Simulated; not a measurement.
# BaO (P6_3/mmc): relaxing the cell for a phonon run

Task: relax BaO (P6_3/mmc) tightly.

Program: an electronic-structure code. Level of theory: DFT LDA, scalar-relativistic, plane waves, PAW. Results are calculated unless marked as measured.

## 1. The structure

The structure is hexagonal, space group P6_3/mmc (No. 194). Conventional cell: a = 3.819 Å, b = 3.819 Å, c = 6.654 Å, α = 90.00°, β = 90.00°, γ = 120.00°. Nearest to Ba lie 6 O at 2.76 Å. Nearest to O lie 6 Ba at 2.76 Å. Farther neighbours and most contacts between anions are not listed.

## 2. A coarse first look

A quick single point on a coarse mesh tells whether the cell has a gap and how far it is from rest, which sets the k mesh and smearing that follow.

Contents of input.yaml:

```yaml
crystal:
  lattice:
    - [3.8186334614, 0.0, 0.0]
    - [-1.9093167307, 3.3070335853, 0.0]
    - [0.0, 0.0, 6.65419919]
  atoms:
    - { symbol: Ba, position: [0.33333333, 0.66666667, 0.25] }
    - { symbol: Ba, position: [0.66666667, 0.33333333, 0.75] }
    - { symbol: O, position: [0.0, 0.0, 0.5] }
    - { symbol: O, position: [0.0, 0.0, 0.0] }
kpoints:
  mp_grid: { grid: [6, 6, 4] }
hamiltonian:
  xc: lda
scf:
  occupations: { method: gaussian, width: 0.1 }
output:
  forces: true
  stress: true
  eigenvalues: true
```

On the command line:

```
> dft run input.yaml --threads 4 --pin off --max-ram 7168MiB --backend cpu --events-out ev --progress --plain --runs-dir out
```

Numbers of over 12 decimals in the logs are rounded to 6 here.

Log:

```text
Engine: dft, aarch64-unknown-linux-gnu
Pseudopotentials: kind: paw
Pseudopotential: Ba, paw, valence charge 10, recommended cutoff 420 eV (normal), Ba.paw
Pseudopotential: O, paw, valence charge 6, recommended cutoff 420 eV (normal), O.paw
Functional definition: SPW92
  exchange = slater_x
  correlation = pw_c
Crystal: 4 atoms, lattice volume = 84.032 Å³
Basis set: ecut = 420 eV, 1631 PW (Γ)
[...]
--- Band table (eV; the first three rows and the last of 21) ---
  k-point 0: bands = [... 12 lower, 7.3960, 7.4724, 7.4724, 8.3382, 11.2832, 12.0417, 12.4795, 13.5388]
  k-point 1: bands = [... 12 lower, 7.3926, 7.4467, 7.4467, 7.8914, 11.7519, 12.1295, 12.7379, 13.7803]
  k-point 2: bands = [... 12 lower, 7.4051, 7.4051, 7.4051, 7.4051, 12.2242, 12.2242, 13.7821, 13.7821]
  k-point 20: bands = [... 12 lower, 7.5152, 7.5152, 8.2765, 8.2765, 12.8642, 12.8642, 13.6401, 13.6401]
[key lines of the parts left out:]
SCF converged after 6 iterations
Free energy (F): -12675.090281 eV
Fermi energy:    9.535568 eV
P = ⅓ Tr σ = -6.1662 GPa (-61.662 kbar)
```

The job ended after 1.3 s (4 threads of Arm Neoverse N1, shared host; peak memory 0.35 GiB).

Numbers from this step:

- pressure: -6.166 GPa
- gap on the k-mesh: 2.399 eV
- volume per atom: 21.01 Å³
- direct gap on mesh: 2.441 eV

The coarse mesh shows a gap of 2.40 eV and a pressure of -6.2 GPa.

## 3. Bringing the structure to rest

The cell and atoms are relaxed, since residual forces and stress would shift the frequencies.

input.yaml, the sections that differ from step 2:

```yaml
kpoints:
  mp_grid: { grid: [9, 9, 4] }
scf:
  occupations: { method: gaussian, width: 0.02 }
output:
  forces: true
  stress: true
  eigenvalues: true
  write_density: true
  write_potential: true
  elf: true
  volumetric_format: npy
relax:
  adjacent_minimum: "off"
  f_tol: 0.005
  max_steps: 80
  cell: { stress_tol: 0.05 }
# crystal, hamiltonian: as in step 2
```

Log:

```text
[...]
Crystal: 4 atoms, lattice volume = 84.032 Å³
Basis set: ecut = 420 eV, 1631 PW (Γ)
Bands: 20, of which v1, the nominal top of the filled ones, is band 16 counted from 1 (15 counted from 0)
Symmetry: 24 space group operations
[...]
k-points: 36 of 324
[...]
SCF iter   1: F=—  HF=-12675.121877 eV  |F-HF|=—  |Δ(HF+E_count)|=         —  Δρ=1.31e-2  dr2=1.49e-1  ethr=1.77e-3  ⟨swp⟩=7.0  Hψ=4174  notcnv=0
[...]
SCF iter   6: F=-12675.090266 eV  HF=-12675.090265 eV  |F-HF|=1.57e-8  |Δ(HF+E_count)|=   7.58e-8  Δρ=5.37e-6  dr2=2.49e-8  ethr=3.13e-10  ⟨swp⟩=7.9  Hψ=5213  notcnv=0
SCF 1 converged in 6 iterations: F = -12675.090266 eV  dr2 = 2.49e-8
[...]
relax step   1: F+E_penalty+E_count = -12675.09026551 eV  Δ(F+E_penalty+E_count) = +0.000e0 eV  max|allowed force component| = 2.313e-18 eV/Å  Δτ_max = 0.0000 Å  P = -6.166 GPa  Ω = 84.032 Å³  (6 SCF iters, dr2 threshold 1.00e-7 eV, accepted)
Crystal: 4 atoms, lattice volume = 72.722 Å³
Basis set: ecut = 420 eV, 1377 PW (Γ)
[...]
iter 1 solved again at ethr=3.89e-5 eV; its pass at ethr=3.10e-3 eV (dr2=1.24e-2 eV) is discarded
[...]
SCF iter   6: F=-12675.187749 eV  HF=-12675.187749 eV  |F-HF|=8.99e-10  |Δ(HF+E_count)|=   2.16e-8  Δρ=3.19e-6  dr2=8.10e-9  ethr=6.77e-10  ⟨swp⟩=6.6  Hψ=4947  notcnv=0
SCF 2 converged in 6 iterations: F = -12675.187749 eV  dr2 = 8.10e-9
relax step   2: F+E_penalty+E_count = -12675.18774939 eV  Δ(F+E_penalty+E_count) = -9.748e-2 eV  max|allowed force component| = 7.517e-18 eV/Å  Δτ_max = 0.0000 Å  P = +5.709 GPa  Ω = 72.722 Å³  energy of the carried Pulay correction = +2.996e-2 eV  (6 SCF iters, dr2 threshold 4.00e-7 eV, accepted)
Crystal: 4 atoms, lattice volume = 77.691 Å³
Basis set: ecut = 420 eV, 1533 PW (Γ)
[...]
SCF iter   6: F=-12675.247570 eV  HF=-12675.247570 eV  |F-HF|=2.46e-9  |Δ(HF+E_count)|=   3.36e-7  Δρ=9.70e-6  dr2=4.00e-8  ethr=1.25e-9  ⟨swp⟩=10.2  Hψ=5868  notcnv=0
SCF 3 converged in 6 iterations: F = -12675.247570 eV  dr2 = 4.00e-8
relax step   3: F+E_penalty+E_count = -12675.24757001 eV  Δ(F+E_penalty+E_count) = -5.982e-2 eV  max|allowed force component| = 1.988e-18 eV/Å  Δτ_max = 0.0000 Å  P = -0.665 GPa  Ω = 77.691 Å³  energy of the carried Pulay correction = +1.629e-2 eV  (6 SCF iters, dr2 threshold 4.00e-7 eV, accepted)
[...]
relax step   4: F+E_penalty+E_count = -12675.24932507 eV  Δ(F+E_penalty+E_count) = -1.755e-3 eV  max|allowed force component| = 2.458e-18 eV/Å  Δτ_max = 0.0000 Å  P = -0.144 GPa  Ω = 77.284 Å³  energy of the carried Pulay correction = +1.736e-2 eV  (5 SCF iters, dr2 threshold 4.00e-7 eV, accepted)
[...]
relax step   5: F+E_penalty+E_count = -12675.25092521 eV  Δ(F+E_penalty+E_count) = -1.600e-3 eV  max|allowed force component| = 2.168e-18 eV/Å  Δτ_max = 0.0000 Å  P = -0.013 GPa  Ω = 77.127 Å³  energy of the carried Pulay correction = +1.779e-2 eV  (4 SCF iters, dr2 threshold 4.00e-7 eV, accepted)
[...]
relax step   6: F+E_penalty+E_count = -12675.23939049 eV  Δ(F+E_penalty+E_count) = +1.153e-2 eV  max|allowed force component| = 2.168e-18 eV/Å  Δτ_max = 0.0000 Å  P = -0.281 GPa  Ω = 77.127 Å³  stress off target by 2.97e-1 GPa  SCF on the basis re-selected at this cell (its energy is not comparable with the rows above)  (6 SCF iters)
[...]
relax step   7: F+E_penalty+E_count = -12675.24027435 eV  Δ(F+E_penalty+E_count) = -8.839e-4 eV  max|allowed force component| = 2.458e-18 eV/Å  Δτ_max = 0.0000 Å  P = -0.006 GPa  Ω = 76.879 Å³  energy of the carried Pulay correction = +6.562e-4 eV  (4 SCF iters, dr2 threshold 2.21e-7 eV, accepted)
[...]
SCF iter   1: F=—  HF=-12675.239631 eV  |F-HF|=—  |Δ(HF+E_count)|=         —  Δρ=2.53e-5  dr2=8.70e-8  ethr=4.91e-7  ⟨swp⟩=2.3  Hψ=5860  notcnv=0
eigensolver tolerance schedule: the retry pair's looser diagonalisation over-reported the residual by 1807.51 of it (diagonalisation noise at 0.40 of the residual, at the tolerance the schedule requests for it); recorded, not acted on — ethr = c·dr2/N_el stays at c = 1.0e-1
[...]
SCF iter   2: F=—  HF=-12675.239629 eV  |F-HF|=—  |Δ(HF+E_count)|=   1.49e-6  Δρ=1.20e-5  dr2=3.09e-8  ethr=2.72e-10  ⟨swp⟩=2.9  Hψ=1480  notcnv=0
[...]
SCF iter   6: F=-12675.239629 eV  HF=-12675.239629 eV  |F-HF|=1.09e-11  |Δ(HF+E_count)|=  2.73e-11  Δρ=1.45e-7  dr2=1.11e-11  ethr=1.00e-12  ⟨swp⟩=5.9  Hψ=3481  notcnv=0
SCF 8 converged in 6 iterations: F = -12675.239629 eV  dr2 = 1.11e-11
relax step   8: F+E_penalty+E_count = -12675.23962916 eV  Δ(F+E_penalty+E_count) = +6.452e-4 eV  max|allowed force component| = 2.819e-18 eV/Å  Δτ_max = 0.0000 Å  P = -0.015 GPa  Ω = 76.879 Å³  stress off target by 1.66e-2 GPa  SCF on the basis re-selected at this cell (its energy is not comparable with the rows above)  (6 SCF iters)
[...]
SCF converged after 6 iterations
Free energy (F): -12675.239629 eV
[...]
Internal energy: -12675.239629 eV  (E = F + TS)
E sigma→0 (E₀):  -12675.239629 eV
Fermi energy:    10.683971 eV
[...]
--- Stress (GPa, compression-positive) ---
       -0.016609       0.000000       0.000000
        0.000000      -0.016609       0.000000
        0.000000       0.000000      -0.010932
  P = ⅓ Tr σ = -0.0147 GPa (-0.147 kbar)
--- Band table (eV; the first three rows and the last of 36) ---
  k-point 0: bands = [... 12 lower, 8.3454, 8.3794, 8.3794, 9.4036, 12.8538, 13.2413, 13.6114, 14.8183]
  k-point 1: bands = [... 12 lower, 8.3326, 8.3567, 8.3567, 8.9395, 13.2922, 13.3535, 13.9486, 15.0868]
  k-point 2: bands = [... 12 lower, 8.3269, 8.3269, 8.3269, 8.3269, 13.5399, 13.5399, 15.3253, 15.3253]
  k-point 35: bands = [... 12 lower, 8.5301, 8.5301, 9.4773, 9.4773, 14.2793, 14.2793, 14.9308, 14.9308]
--- Relaxed structure (6 steps of the walk, 6 accepted, 2 SCFs on fresh bases) ---
  F+E_penalty+E_count = -12675.23962916 eV   max|allowed force component| = 2.819e-18 eV/Å   (the final SCF, on the basis selected at the relaxed cell)
  cell:  # Å, volume = 76.8785 Å³
    - [3.703491, 0.0, 0.0]
    - [-1.851745, 3.207317, 0.0]
    - [0.0, 0.0, 6.472199]
  atoms:
    - { symbol: Ba, position: [0.333333, 0.666667, 0.25] }
    - { symbol: Ba, position: [0.666667, 0.333333, 0.750000] }
    - { symbol: O, position: [0, 0, 0.5] }
    - { symbol: O, position: [0, 0, 0] }
```

The job ended after 16 s (4 threads; peak memory 0.4 GiB).

The steps of the relaxation:

```
step  energy less that of the first step (eV)  largest force component (eV/Å)  pressure (GPa)  volume (Å³)
   1                                   0.0000                          0.0000           -6.17        84.03
   2                                  -0.0975                          0.0000            5.71        72.72
   3                                  -0.1573                          0.0000           -0.67        77.69
   4                                  -0.1591                          0.0000           -0.14        77.28
   5                                  -0.1607                          0.0000           -0.01        77.13
  6*                                  -0.1491                          0.0000           -0.28        77.13
   7                                  -0.1500                          0.0000           -0.01        76.88
  8*                                  -0.1494                          0.0000           -0.01        76.88
```

Relaxation steps marked * repeat the geometry before them on a plane-wave basis chosen anew for their cell, so energy and pressure can jump there.

The run keeps the 24 symmetry operations that it works with, so distortions that break them were not tested.

```
conventional cell, symmetrised  before  after  change
                         a (Å)   3.819  3.703  -3.0 %
                         b (Å)   3.819  3.703  -3.0 %
                         c (Å)   6.654  6.472  -2.7 %
              volume (Å³/atom)   21.01  19.22  -8.5 %
```

Numbers from this step:

| Quantity | Value |
| --- | --- |
| pressure | -0.01472 GPa |
| gap on the k-mesh | 2.413 eV |
| volume per atom | 19.22 Å³ |
| direct gap on mesh | 2.454 eV |

Valence density in the ac plane at fractional y = 0.000, with atoms of O within 0.2 Å of it. It is the smooth field of the valence electrons, not physical close to the nuclei.

Ten steps, logarithmic in the rise over the least value, from '0' (0.1 e/Å³) to '9' (7.2 e/Å³), each cell a mean:
```
98742100013579
87532111112467
55422122212345
32212233322122
11112344432111
00012344432100
11112344432111
22112333322112
54322222222234
76532111112456
98642100012578
99742100013589
99742100013579
87532111112467
55322122212345
33212233322223
11112344432111
00012344432100
11112344432111
22212233322122
44322222222234
76532111112457
98642100012578
99742100013589
```
Columns run along a (3.7 Å), rows up along c (6.5 Å). Atoms in or near the plane, at fractional coordinates: O at (0.00, 0.50), O at (0.00, 0.00).

ELF in the ac plane at fractional y = 0.000, with atoms of O within 0.2 Å of it. It is the smooth field of the valence electrons, not physical close to the nuclei.

Ten even steps from '0' (0.03) to '9' (0.87), each cell a mean:
```
68974100015897
89862000013799
88631133211478
54211477631135
21003699852001
00014899973000
10003799962001
43102588741024
87521244311368
99852011102689
78974100014898
36985100026986
57984100025897
99862001013799
88621134211478
65311467631135
11003799862001
00014899973000
10003799962000
54201478741124
87521245311367
99852011102689
68974100015898
36985100026986
```
Columns run along a (3.7 Å), rows up along c (6.5 Å). Atoms in or near the plane, at fractional coordinates: O at (0.00, 0.50), O at (0.00, 0.00).

Electrostatic potential energy in the ac plane at fractional y = 0.000, with atoms of O within 0.2 Å of it. With pseudopotentials it is smooth inside the atoms' cores, unlike the true potential.

Ten even steps from '_' (-30 eV) to '@' (14 eV), each cell a mean:
```
____==@@@@@@@@@@@@@@@@%%--__
::==%%@@@@@@@@@@@@@@@@@@##--
%%@@@@@@@@%%%%%%%%@@@@@@@@%%
@@@@@@@@%%%%######%%%%@@@@@@
@@@@@@@@%%##******##%%@@@@@@
@@@@@@%%%%##**++**##%%@@@@@@
@@@@@@@@%%##******##%%@@@@@@
@@@@@@@@%%########%%%%@@@@@@
@@@@@@@@@@%%%%%%%%%%@@@@@@@@
==++%%@@@@@@@@%%@@@@@@@@%%++
__..++@@@@@@@@@@@@@@@@@@==__
____--@@@@@@@@@@@@@@@@%%::__
____==@@@@@@@@@@@@@@@@%%--__
::==%%@@@@@@@@@@@@@@@@@@##--
%%@@@@@@@@%%%%%%%%@@@@@@@@%%
@@@@@@@@%%%%######%%@@@@@@@@
@@@@@@@@%%##******##%%@@@@@@
@@@@@@%%%%##**++**##%%@@@@@@
@@@@@@%%%%##******##%%@@@@@@
@@@@@@@@%%%%######%%%%@@@@@@
@@@@@@@@@@%%%%%%%%%%@@@@@@@@
--++%%@@@@@@@@%%@@@@@@@@%%++
__..++@@@@@@@@@@@@@@@@%%==__
____--@@@@@@@@@@@@@@@@%%::__
```
Columns run along a (3.7 Å; values clipped at the 3rd and 97th percentile), rows up along c (6.5 Å). Atoms in or near the plane, at fractional coordinates: O at (0.00, 0.50), O at (0.00, 0.00).

In this step the volume went from 21.01 to 19.22 Å³/atom.

## 4. Bringing the structure to rest

The relaxation is repeated from its end on the same settings, as a check that it has come to rest.

input.yaml, the sections that differ from step 3:

```yaml
crystal:
  lattice:
    - [3.7034909903, 0.0, 0.0]
    - [-1.8517454952, 3.2073172803, 0.0]
    - [0.0, 0.0, 6.4721993599]
  atoms:
    - { symbol: Ba, position: [0.3333333333, 0.6666666667, 0.25] }
    - { symbol: Ba, position: [0.6666666667, 0.3333333333, 0.75] }
    - { symbol: O, position: [0.0, 0.0, 0.5] }
    - { symbol: O, position: [0.0, 0.0, 0.0] }
output:
  forces: true
  stress: true
  eigenvalues: true
# kpoints, hamiltonian, scf, relax: as in step 3
```

Log:

```text
[...]
Crystal: 4 atoms, lattice volume = 76.879 Å³
Basis set: ecut = 420 eV, 1521 PW (Γ)
Bands: 20, of which v1, the nominal top of the filled ones, is band 16 counted from 1 (15 counted from 0)
[... 1 set-up line as in the run before ...]
[...]
k-points: 36 of 324
[...]
--- Relaxed structure (1 steps of the walk, 1 accepted, 1 SCFs on fresh bases) ---
[...]
cell:  # Å, volume = 76.8785 Å³
    - [3.703491, 2.8867512345066995e-11, 0.0]
    - [-1.851745, 3.207317, 0.0]
    - [0.0, 0.0, 6.4721993599]
  atoms:
    - { symbol: Ba, position: [0.333333, 0.666667, 0.25] }
    - { symbol: Ba, position: [0.666667, 0.333333, 0.75] }
    - { symbol: O, position: [0.0, 0.0, 0.5] }
    - { symbol: O, position: [0.0, 0.0, 0.0] }
[key lines of the parts left out:]
SCF converged after 6 iterations
Free energy (F): -12675.239629 eV
Fermi energy:    10.683970 eV
P = ⅓ Tr σ = -0.0147 GPa (-0.147 kbar)
```

It took 4 s on 4 threads; peak memory 0.38 GiB; 14 s of CPU time.

Little changed from the start: no atom moved by 0.005 Å and no cell edge by 0.1 %.

In this step the volume went from 19.22 to 19.22 Å³/atom.

## 5. Tight relaxation

Phonons need a cell at rest on their own settings, so the relaxation is repeated with tight tolerances on forces and stress on the k mesh and occupations of the first response run.

Changes to input.yaml since step 4:

```diff
@@ -15,3 +15,3 @@
 scf:
-  occupations: { method: gaussian, width: 0.02 }
+  occupations: { method: fixed }
 output:
@@ -22,4 +22,4 @@
   adjacent_minimum: "off"
-  f_tol: 0.005
-  max_steps: 80
-  cell: { stress_tol: 0.05 }
+  f_tol: 0.001
+  max_steps: 60
+  cell: { stress_tol: 0.01 }
```

Log:

```text
[...]
Crystal: 4 atoms, lattice volume = 76.879 Å³
Basis set: ecut = 420 eV, 1521 PW (Γ)
Bands: 20, of which v1, the nominal top of the filled ones, is band 16 counted from 1 (15 counted from 0)
[... 1 set-up line as in the run before ...]
[...]
k-points: 36 of 324
[...]
--- Relaxed structure (3 steps of the walk, 2 accepted, 1 SCFs on fresh bases) ---
[...]
cell:  # Å, volume = 76.8656 Å³
    - [3.703211, 2.886533103226669e-11, 0]
    - [-1.851606, 3.207075, 0]
    - [0, 0, 6.472092]
  atoms:
    - { symbol: Ba, position: [0.333333, 0.666667, 0.25] }
    - { symbol: Ba, position: [0.666667, 0.333333, 0.750000] }
    - { symbol: O, position: [0, 0, 0.5] }
    - { symbol: O, position: [0, 0, 0] }
[key lines of the parts left out:]
SCF converged after 6 iterations
Free energy (F): -12675.239625 eV
Fermi energy:    9.479613 eV
P = ⅓ Tr σ = -0.0009 GPa (-0.009 kbar)
```

Run time: 7.1 s. Hardware: 4 threads; peak memory 0.38 GiB; 25 s of CPU time.

Little changed from the start: no atom moved by 0.005 Å and no cell edge by 0.1 %.

Numbers from this step:

```
pressure : -9.44e-4 GPa
```

The forces vanish by symmetry and the pressure is -0.001 GPa, within the tolerances set. The cell now holds 19.22 Å³/atom.

## 6. Outcome

* space group after relaxation (within 0.01 Å): P6_3/mmc
* lattice constant a: 3.703 Å
* lattice constant b: 3.703 Å
* lattice constant c: 6.472 Å
* volume per atom: 19.2 Å³
* gap on the k-mesh: 2.41 eV

The forces vanish by symmetry and the pressure is -0.001 GPa, within the tolerances set. The cell now holds 19.22 Å³/atom. The relaxation keeps the symmetry of its start, so it says nothing on stability against lower symmetry. Spin-orbit coupling is left out, which can matter for the heavy elements here.

[Logs are printed without paths, hosts, clocks, repeated set-up lines and the standing remarks that a program may print on its own settings, such as how far it seeks lower states.]

[Hosts, paths, dates, database ids (printed as entryN), source tags and the programs' standing remarks are cut or masked in the printed files.]
